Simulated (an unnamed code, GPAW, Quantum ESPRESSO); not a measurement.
## Angle-resolved view of the (111) face of fcc Al (6-atom slab)

How far below the vacuum do the levels of the (111) face of fcc Al (6-atom slab) lie, and where along the normal do they sit?

Measurements to set the runs against:
- Work function, clean Al(111): 4.24 eV (quoted literature experimental value). Quoted in “Microstructure, Corrosion and Mechanical Properties of TiC Particles/Al-5Mg Composite Fillers for Tungsten Arc Welding of 5083 Aluminum Alloy”, 2019, pmc:6766326.

Main program and level: unnamed code, Quantum ESPRESSO 7.5 and GPAW 26.7.0; DFT, PBE, plane-wave PAW, default files, scalar-relativistic, in the first sound run; inputs show where later runs differ.

## 1. Set-up

Symmetry: Fm-3m, No. 225, cubic system. Conventional cell: a = 4.050 Å, b = 4.050 Å, c = 4.050 Å, α = 90.00°, β = 90.00°, γ = 90.00°. Al has 12 Al at 2.86 Å nearest.

Coordinates:

```cif
data_structure
_symmetry_space_group_name_H-M 'P 1'
_symmetry_Int_Tables_number 1
_cell_length_a 2.8635
_cell_length_b 2.8635
_cell_length_c 2.8635
_cell_angle_alpha 60.000
_cell_angle_beta 60.000
_cell_angle_gamma 60.000
_cell_volume 16.60
loop_
_atom_site_label
_atom_site_type_symbol
_atom_site_fract_x
_atom_site_fract_y
_atom_site_fract_z
_atom_site_occupancy
Al1 Al 0.00000 0.00000 0.00000 1
```

## 2. The crystal that the slab is cut from

The crystal itself, as given and without relaxation, is the reference for what the surface changes.

File input.yaml:

```yaml
crystal:
  lattice:
    - [0.0, 2.024805, 2.024805]
    - [2.024805, 0.0, 2.024805]
    - [2.024805, 2.024805, 0.0]
  atoms:
    - { symbol: Al, position: [0.0, 0.0, 0.0] }
kpoints:
  mp_grid: { grid: [16, 16, 16] }
scf:
  occupations: { method: fermi_dirac, width: 0.05 }
  n_extra_bands: 12
hamiltonian:
  xc: pbe
  pseudopotentials: { kind: paw }
output:
  forces: true
  stress: true
  efg: { contact_densities: true }
  dos:
    projected: true
    de: 0.05
    e_range: [-30, 12]
    nscf_kmesh: { grid: [24, 24, 24] }
```

Run with:

```sh
> dft run input.yaml --threads 8 --pin off --max-ram 14336MiB --backend cpu --events-out ev --progress --plain --runs-dir out
```

Numbers of over 12 decimals in the logs are rounded to 6 here.

The log of the run:

```text
scf.n_extra_bands = 12 over 2 filled bands (N_el = 3.0): the run solves 14 bands
Engine: dft, aarch64-unknown-linux-gnu
Pseudopotentials: kind: paw
Pseudopotential: Al, paw, valence charge 3, recommended cutoff 420 eV (normal), Al.paw
Functional definition: PBE
  parameter kappa = 0.804
  parameter beta = 0.066725
  exchange = pbe_x(kappa = kappa, mu = beta*pi^2/3)
  correlation = pbe_c(beta = beta)
Crystal: 1 atoms, lattice volume = 16.603 Å³
Basis set: ecut = 420 eV, 331 PW (Γ), exchange–correlation on 40×40×40 points (8 copies of the dense FFT grid, shifted against one another)
Bands: 14, of which v1, the nominal top of the filled ones, is band 2 counted from 1 (1 counted from 0)
Symmetry: 48 space group operations
Space group: Fm-3m (ITA 225), of the structure as read, at distance tolerance 2.6e-5 Å
k-points: 145 of 4096
Non-local potential: Al, projectors of the file, l = 0: 2, l = 1: 2, l = 2: 1
PAW form: soft (Blöchl's): semilocal exchange-correlation on the pseudo side does not see the compensation charge
PAW one-centre angular grid: Al, 110 points (default); XC on 64 Gauss nodes
Initial density: superposition of atomic densities (neutral atoms: chi_scale 0, normalization atom), corrected by the library's trained network
Initial wavefunctions: pseudopotential atomic-orbital guess
Functional: x = pbe(κ = 0.804, μ = 0.219515), c = pbe(β = 0.066725)
SCF iter   1: F=—  HF=-537.508955 eV  |F-HF|=—  |Δ(HF+E_count)|=         —  Δρ=4.65e-4  dr2=1.15e-5  ethr=1.77e-3  ⟨swp⟩=4.7  Hψ=11879  notcnv=0  defer=255
preconditioner: auto → none  [metal: Δε(μ)=0.108 eV  Ē_g=24.954 eV  σ=0.050 eV  W_gap=0.48  n_scr=0 (ndim 8)  ℏωp=15.8 eV  f_vac=0.000  D(μ)=0.27/eV (n_scr^D=0)]
SCF iter   2: F=—  HF=-537.508997 eV  |F-HF|=—  |Δ(HF+E_count)|=   4.15e-5  Δρ=2.38e-4  dr2=2.93e-6  ethr=3.84e-7  ⟨swp⟩=2.1  Hψ=3389  notcnv=0  defer=440
iter 3 did not close the SCF: its close was put off for the readings that it lacked (scf_convergence_deferred on its scf_iter line)
SCF iter   3: F=-537.509007 eV  HF=-537.509007 eV  |F-HF|=1.62e-8  |Δ(HF+E_count)|=   1.02e-5  Δρ=1.36e-5  dr2=3.14e-8  ethr=9.77e-8  ⟨swp⟩=2.0  Hψ=1452  notcnv=0  defer=440
iter 4 did not close the SCF: its close was put off for the readings that it lacked (scf_convergence_deferred on its scf_iter line)
SCF iter   4: F=-537.509007 eV  HF=-537.509007 eV  |F-HF|=1.76e-9  |Δ(HF+E_count)|=   1.32e-8  Δρ=4.64e-6  dr2=3.59e-9  ethr=1.05e-9  ⟨swp⟩=1.0  Hψ=1242  notcnv=0  defer=440
iter 5 did not close the SCF: its close was put off for the readings that it lacked (scf_convergence_deferred on its scf_iter line)
SCF iter   5: F=-537.509007 eV  HF=-537.509007 eV  |F-HF|=0.00e0  |Δ(HF+E_count)|=   1.59e-9  Δρ=1.13e-7  dr2=1.74e-12  ethr=1.20e-10  ⟨swp⟩=1.6  Hψ=1326  notcnv=0  defer=440
SCF iter   6: F=-537.509007 eV  HF=-537.509007 eV  |F-HF|=0.00e0  |Δ(HF+E_count)|=  3.18e-12  Δρ=2.22e-8  dr2=8.07e-14  ethr=1.00e-12  ⟨swp⟩=5.8  Hψ=9306  notcnv=0
SCF 1 converged in 6 iterations: F = -537.509007 eV  dr2 = 8.07e-14
  greatest PAW one-centre occupation: 0.447 electrons in one spin orbital (limit 2), on the Al atom at site 0 (counted from 0), in its partial waves of l = 0
NSCF: frozen V_eff on 413 k-points
SCF converged after 6 iterations
Free energy (F): -537.509007 eV
Harris-Foulkes:  -537.509007 eV  (|F-HF|=0.00e0)
Internal energy: -537.506627 eV  (E = F + TS)
E sigma→0 (E₀):  -537.507817 eV
Entropy (-TS):   -0.002380 eV (-2.380 meV/atom)
Fermi energy:    7.917004 eV
--- Per-component energies (eV) ---
  E_band       = 10.421328
  E_kinetic    = 22.661859
  E_local      = 9.801946  (includes V_loc(G=0)·N_el)
  E_nonlocal   = 10.304464
  E_hartree    = 0.102270
  E_xc         = -39.689897
  E_vxc        = -28.902204  (∫ρ·V_xc dr)
  E_paw        = -467.324215  (= ΣΔE_a)
  E_vpaw       = -3.649275  (= ΣTr[D̂ρ^β])
  E_aug_tail   = -0.000002  (compensation charges beyond the density's cutoff)
  E_ewald      = -73.363052
  E_smearing   = -0.002380  (= −TS)
  E_closure    = -0.000000  (closes the sum)
  Σ components = -537.509007   (vs F -537.509007, Δ=0.00e0)
--- Forces (eV/Å), atoms counted from 1 ---
  atom   1  Al    -0.00000000    -0.00000000     0.00000000
  max |Σ_I F_I| component: 1.95e-32 eV/Å
--- Stress (GPa, compression-positive) ---
       -0.534997      -0.000000       0.000000
       -0.000000      -0.534997       0.000000
        0.000000      -0.000000      -0.534997
  P = ⅓ Tr σ = -0.5350 GPa (-5.350 kbar)
--- PAW observables at the nuclei: V_zz in 10²¹ V/m², potentials from the cell's mean, atoms counted from 1 ---
  atom   1  Al V_zz =    -0.000000   η = 0.0000   by run symmetry: forbidden
            electrostatic potential = -1229.381640 V   contact ρ = 10086.913917 e/Å³
--- Band table (eV; the first three rows and the last of 145) ---
  k-point 0: bands = [-3.2048, 20.3676, 20.3676, 20.3676, 21.9140, 21.9140, ... 8 higher]
  k-point 1: bands = [-3.0991, 18.6272, 20.0119, 20.0119, 22.4312, 22.4312, ... 8 higher]
  k-point 2: bands = [-2.7825, 16.1398, 19.4591, 19.4591, 22.5184, 23.4070, ... 8 higher]
  k-point 144: bands = [7.0420, 7.0420, 8.0556, 8.9534, 23.5734, 23.5734, ... 8 higher]
```

It took 1.3 s on 8 threads of Arm Neoverse V2, shared host; peak memory 0.29 GiB.

In the SCF lines HF is the Harris–Foulkes energy and dr2 the Hartree energy of the density residual, in eV; the loop may stop once dr2 is under the threshold and the program's other checks hold. Hψ counts applications of the Hamiltonian.

Numbers from this step:

```
free energy                                    : -537.5090 eV
energy at zero smearing                        : -537.5078 eV
smearing term TS                               : 0.002380 eV
Fermi energy                                   : 7.917 eV
symmetry operations                            : 48
pressure                                       : -0.5350 GPa
zero of energy                                 : Fermi level
share of occupied states in no projected shell : 0.0145 of the occupied states in the window
DOS at the Fermi level                         : 0.3963 states/eV/cell
```

This run's widths, added to any smearing of the DOS itself: Gaussian 0.1 eV, Lorentzian 0.1 eV. The intensity by binding energy, zero at the Fermi level; values in % of the maximum within 13 eV:

```
binding energy (eV)  21.2 eV  40.8 eV  900 eV  1486.7 eV  8047.8 eV
               -1.0     1.32     1.33    1.32       1.31       1.31
               -0.5     2.87     2.87    2.88       2.87       2.87
                0.0     49.0     47.5    48.9       49.3       49.8
                0.5     87.9     89.8    88.0       87.4       86.5
                1.0     98.9     98.2    98.9       98.9       99.0
                1.5     83.6     86.5    83.7       82.8       81.4
                2.0     83.8     87.4    84.0       82.9       81.2
                2.5     87.1     91.6    87.4       85.9       83.9
                3.0     90.7     94.7    91.0       89.7       87.9
                3.5     87.6     88.2    87.7       87.4       87.0
                4.0     78.7     80.7    78.8       78.1       77.1
                4.5     75.3     79.3    75.5       74.3       72.4
                5.0     77.8     78.6    77.8       77.5       77.0
                5.5     74.9     74.5    74.9       75.0       75.0
                6.0     71.8     70.9    71.8       72.0       72.2
                6.5     68.2     67.2    68.2       68.4       68.7
                7.0     64.5     63.2    64.4       64.7       65.1
                7.5     60.7     59.2    60.6       61.0       61.5
                8.0     57.1     55.1    57.0       57.4       58.2
                8.5     53.5     50.8    53.3       54.0       55.0
                9.0     50.0     46.2    49.8       50.8       52.2
                9.5     46.5     41.3    46.2       47.6       49.7
               10.0     42.6     35.7    42.3       44.2       47.0
               10.5     36.8     28.2    36.4       38.8       42.3
               11.0     17.1     11.8    16.8       18.3       20.5
               11.5        -     1.06    1.29       1.36       1.46
               12.0        -    0.584   0.673      0.699      0.737
               12.5        -    0.409   0.458      0.472      0.493
```

The spectra weight each projected shell by its atomic cross section (Dirac–Hartree–Slater) and angular factor, for linear light with the analyser at 10° from the polarisation. Broadening, on top of any smearing of the DOS itself: a Gaussian of 0.1 eV and a Lorentzian of 0.1 eV plus 0 times the binding energy (full widths), Fermi edge at 20 K. Curves are cut 10 eV under the photon energy, above any shell that the free atom's threshold puts out of reach, or at the lower edge of the window: 11.2 eV at 21.2 eV, 12.6 eV at 40.8 eV, 12.6 eV at 900 eV, 12.6 eV at 1486.7 eV and 12.6 eV at 8047.8 eV. Dipole terms alone, which is rough above 3 keV; no background, satellites or final-state effects.

Share of each shell in the spectrum's area (%), by photon energy:

```
shell  21.2 eV  40.8 eV  900 eV  1486.7 eV  8047.8 eV
Al 3s     79.2     50.3    77.6       85.9       97.8
Al 3p     20.8     49.7    22.4       14.1        2.2
```

At the Fermi level the DOS is 0.40 states/eV a cell, and on the broadened curves Al 3p holds 63 % of the total there.

## 3. Relaxing the atoms

System of this step: Al. The cell holds 6 atoms: 6 Al. Its edges and angles: a = 2.864 Å, b = 2.864 Å, c = 24.690 Å, α = 90.0°, β = 90.0°, γ = 60.0°. It derives from Al. How the cell was made: stoichiometric; both faces alike. Regions: L1, 1 atom (1 Al); L2, 1 atom (1 Al); L3, 1 atom (1 Al); mid, 1 atom (1 Al); rest, 2 atoms (2 Al). Vacuum lies along c.

Levels and vacuum steps follow bond lengths, so the atoms are relaxed first. 2 atoms are held to stand for the bulk.

File input.yaml:

```yaml
crystal:
  lattice:
    - [2.8635066922, 0.0, 0.0]
    - [1.4317533461, 2.4798695393, 0.0]
    - [0.0, 0.0, 24.6902171181]
  atoms:
    - { symbol: Al, position: [0.0, 0.0, 0.736737836] }
    - { symbol: Al, position: [0.333333333, 0.333333333, 0.642042701] }
    - { symbol: Al, position: [0.666666667, 0.666666667, 0.547347567] }
    - { symbol: Al, position: [0.0, 0.0, 0.452652433] }
    - { symbol: Al, position: [0.333333333, 0.333333333, 0.357957299] }
    - { symbol: Al, position: [0.666666667, 0.666666667, 0.263262164] }
kpoints:
  mp_grid: { grid: [12, 12, 1] }
scf:
  occupations: { method: fermi_dirac, width: 0.05 }
  n_extra_bands: 8
hamiltonian:
  xc: pbe
  pseudopotentials: { kind: paw }
output:
  forces: true
  write_potential: true
  volumetric_format: []
relax:
  f_tol: 0.03
  max_steps: 45
  constraints: [{ sites: [2, 3] }]
```

The log of the run:

```text
[...]
Crystal: 6 atoms, lattice volume = 175.328 Å³
Basis set: ecut = 420 eV, 3443 PW (Γ), exchange–correlation on 40×40×360 points (8 copies of the dense FFT grid, shifted against one another)
Bands: 17, of which v1, the nominal top of the filled ones, is band 9 counted from 1 (8 counted from 0)
Symmetry: 12 space group operations
[...]
k-points: 19 of 144
[...]
SCF iter   1: F=—  HF=-3224.314569 eV  |F-HF|=—  |Δ(HF+E_count)|=         —  Δρ=1.26e-3  dr2=5.08e-2  ethr=1.77e-3  ⟨swp⟩=9.1  Hψ=2447  notcnv=0  defer=6
[...]
SCF iter   6: F=-3224.312865 eV  HF=-3224.312865 eV  |F-HF|=5.12e-8  |Δ(HF+E_count)|=   3.67e-7  Δρ=3.09e-6  dr2=8.60e-8  ethr=1.73e-9  ⟨swp⟩=8.3  Hψ=2086  notcnv=0
SCF 1 converged in 6 iterations: F = -3224.312865 eV  dr2 = 8.60e-8
[...]
relax step   1: F+E_penalty+E_count = -3224.31286453 eV  Δ(F+E_penalty+E_count) = +0.000e0 eV  max|allowed force component| = 1.205e-1 eV/Å  Δτ_max = 0.0000 Å  (6 SCF iters, dr2 threshold 2.25e-5 eV, accepted)
[...]
iter 1 solved again at ethr=2.35e-4 eV; its pass at ethr=3.10e-3 eV (dr2=4.22e-2 eV) is discarded
[...]
SCF iter   5: F=-3224.315614 eV  HF=-3224.315614 eV  |F-HF|=1.61e-7  |Δ(HF+E_count)|=   2.06e-6  Δρ=7.23e-6  dr2=3.70e-7  ethr=5.04e-9  ⟨swp⟩=11.5  Hψ=2305  notcnv=0
SCF 2 converged in 5 iterations: F = -3224.315614 eV  dr2 = 3.70e-7
relax step   2: F+E_penalty+E_count = -3224.31561401 eV  Δ(F+E_penalty+E_count) = -2.749e-3 eV  max|allowed force component| = 4.144e-2 eV/Å  Δτ_max = 0.0421 Å  (5 SCF iters, dr2 threshold 9.07e-7 eV, accepted)
SCF iter   1: F=—  HF=-3224.316497 eV  |F-HF|=—  |Δ(HF+E_count)|=         —  Δρ=6.00e-4  dr2=8.34e-3  ethr=8.24e-4  ⟨swp⟩=3.1  Hψ=897  notcnv=0  defer=32
[...]
SCF iter   6: F=-3224.315857 eV  HF=-3224.315857 eV  |F-HF|=2.32e-8  |Δ(HF+E_count)|=   5.36e-9  Δρ=1.40e-6  dr2=2.66e-8  ethr=5.56e-10  ⟨swp⟩=9.6  Hψ=1825  notcnv=0
SCF 3 converged in 6 iterations: F = -3224.315857 eV  dr2 = 2.66e-8
relax step   3: F+E_penalty+E_count = -3224.31585679 eV  Δ(F+E_penalty+E_count) = -2.428e-4 eV  max|allowed force component| = 1.410e-2 eV/Å  Δτ_max = 0.0200 Å  (6 SCF iters, accepted)
NSCF: frozen V_eff on 19 k-points
the band table was solved once a step of the walk had ended and its energy, with any forces and stress, was formed, with the checks that follow a solve (3040 applications of the Hamiltonian). They found nothing against the state; the energy, forces and stress were not computed again (output.eigenvalues in the input reference)
WARN: The output density's exchange-correlation potential varies sharply where the density is thin. Do not read a vacuum level from v_tot or v_xc, or from such a field of the output density. On a cell that repeats whose density bears no net charge and no dipole along the vacuum's axis use v_es (v_loc + v_h of the components); under efield.dipole_correction with no amplitude use v_es + v_field, which holds any externa [...]
SCF converged after 6 iterations
Free energy (F): -3224.315857 eV
[...]
Internal energy: -3224.288714 eV  (E = F + TS)
E sigma→0 (E₀):  -3224.302286 eV
Entropy (-TS):   -0.027143 eV (-4.524 meV/atom)
Fermi energy:    2.705702 eV
[...]
--- Forces (eV/Å), atoms counted from 1 ---
  atom   1  Al    -0.00000000     0.00000000    -0.01409652
  atom   2  Al     0.00000000     0.00000000    -0.00909755
  atom   3  Al    -0.00000000     0.00000000    -0.00648789
  atom   4  Al     0.00000000    -0.00000000     0.00648789
  atom   5  Al     0.00000000    -0.00000000     0.00909755
  atom   6  Al     0.00000000    -0.00000000     0.01409652
  max |Σ_I F_I| component: 3.61e-18 eV/Å
--- Band table (eV; the first three rows and the last of 19) ---
  k-point 0: bands = [... 5 lower, -2.6460, -0.9187, 1.1665, 3.2405, 5.1283, 6.1918, 7.3699, 7.6012, ... 4 higher]
  k-point 1: bands = [... 5 lower, -2.4824, -0.7625, 1.3226, 3.3940, 5.2810, 6.3543, 7.5252, 7.7529, ... 4 higher]
  k-point 2: bands = [... 5 lower, -1.9939, -0.2947, 1.7868, 3.8437, 5.7111, 6.8161, 7.7480, 8.0842, ... 4 higher]
  k-point 18: bands = [... 5 lower, 0.2094, 0.7609, 0.9563, 0.9563, 1.4414, 2.1141, 2.1141, 3.5509, ... 4 higher]
--- Relaxed structure (3 steps of the walk, 3 accepted, 0 SCFs on fresh bases) ---
  F+E_penalty+E_count = -3224.31585679 eV   max|allowed force component| = 1.410e-2 eV/Å
  atoms:
    - { symbol: Al, position: [0, 0, 0.736681] }
    - { symbol: Al, position: [0.333333, 0.333333, 0.641102] }
    - { symbol: Al, position: [0.666667, 0.666667, 0.547347567] }
    - { symbol: Al, position: [0.0, 0.0, 0.452652433] }
    - { symbol: Al, position: [0.333333, 0.333333, 0.358898] }
    - { symbol: Al, position: [0.666667, 0.666667, 0.263319] }
```

Run time: 1.3 s. Hardware: 8 threads; peak memory 0.53 GiB; 8.5 s of CPU time.

Relaxation path:

```
step  energy less that of the first step (eV)  largest force component (eV/Å)
   1                                   0.0000                          0.1205
   2                                  -0.0027                          0.0414
   3                                  -0.0030                          0.0141
```

Forces are held to the 12 operations that the run works with; a distortion that breaks them can't arise in this run.

The atoms that moved most (Å):

```
atom     dx     dy      dz  length
 Al2  0.000  0.000  -0.023   0.023
 Al5  0.000  0.000   0.023   0.023
```

This step gave:

```yaml
free_energy: -3224.3159 eV
energy_at_zero_smearing: -3224.3023 eV
smearing_term_ts: 0.02714 eV
fermi_energy: 2.706 eV
symmetry_operations: 12
work_function_upper_face: 4.088 eV
work_function_lower_face: 4.088 eV
```

The relaxation ends 0.5 meV an atom lower, with a largest force component of 0.014 eV/Å on the free atoms.

(Continued in part 2 of 8.)

[Logs are printed without paths, hosts, clocks, repeated set-up lines and the standing remarks that a program may print on its own settings, such as how far it seeks lower states.]

[Hosts, paths, dates, database ids (printed as entryN), source tags and the programs' standing remarks are cut or masked in the printed files.]

[Maps of the electrostatic potential energy from the unnamed code leave out the sawtooth potential of an applied field or a dipole correction, so their vacuum need not be flat; work functions include it.]
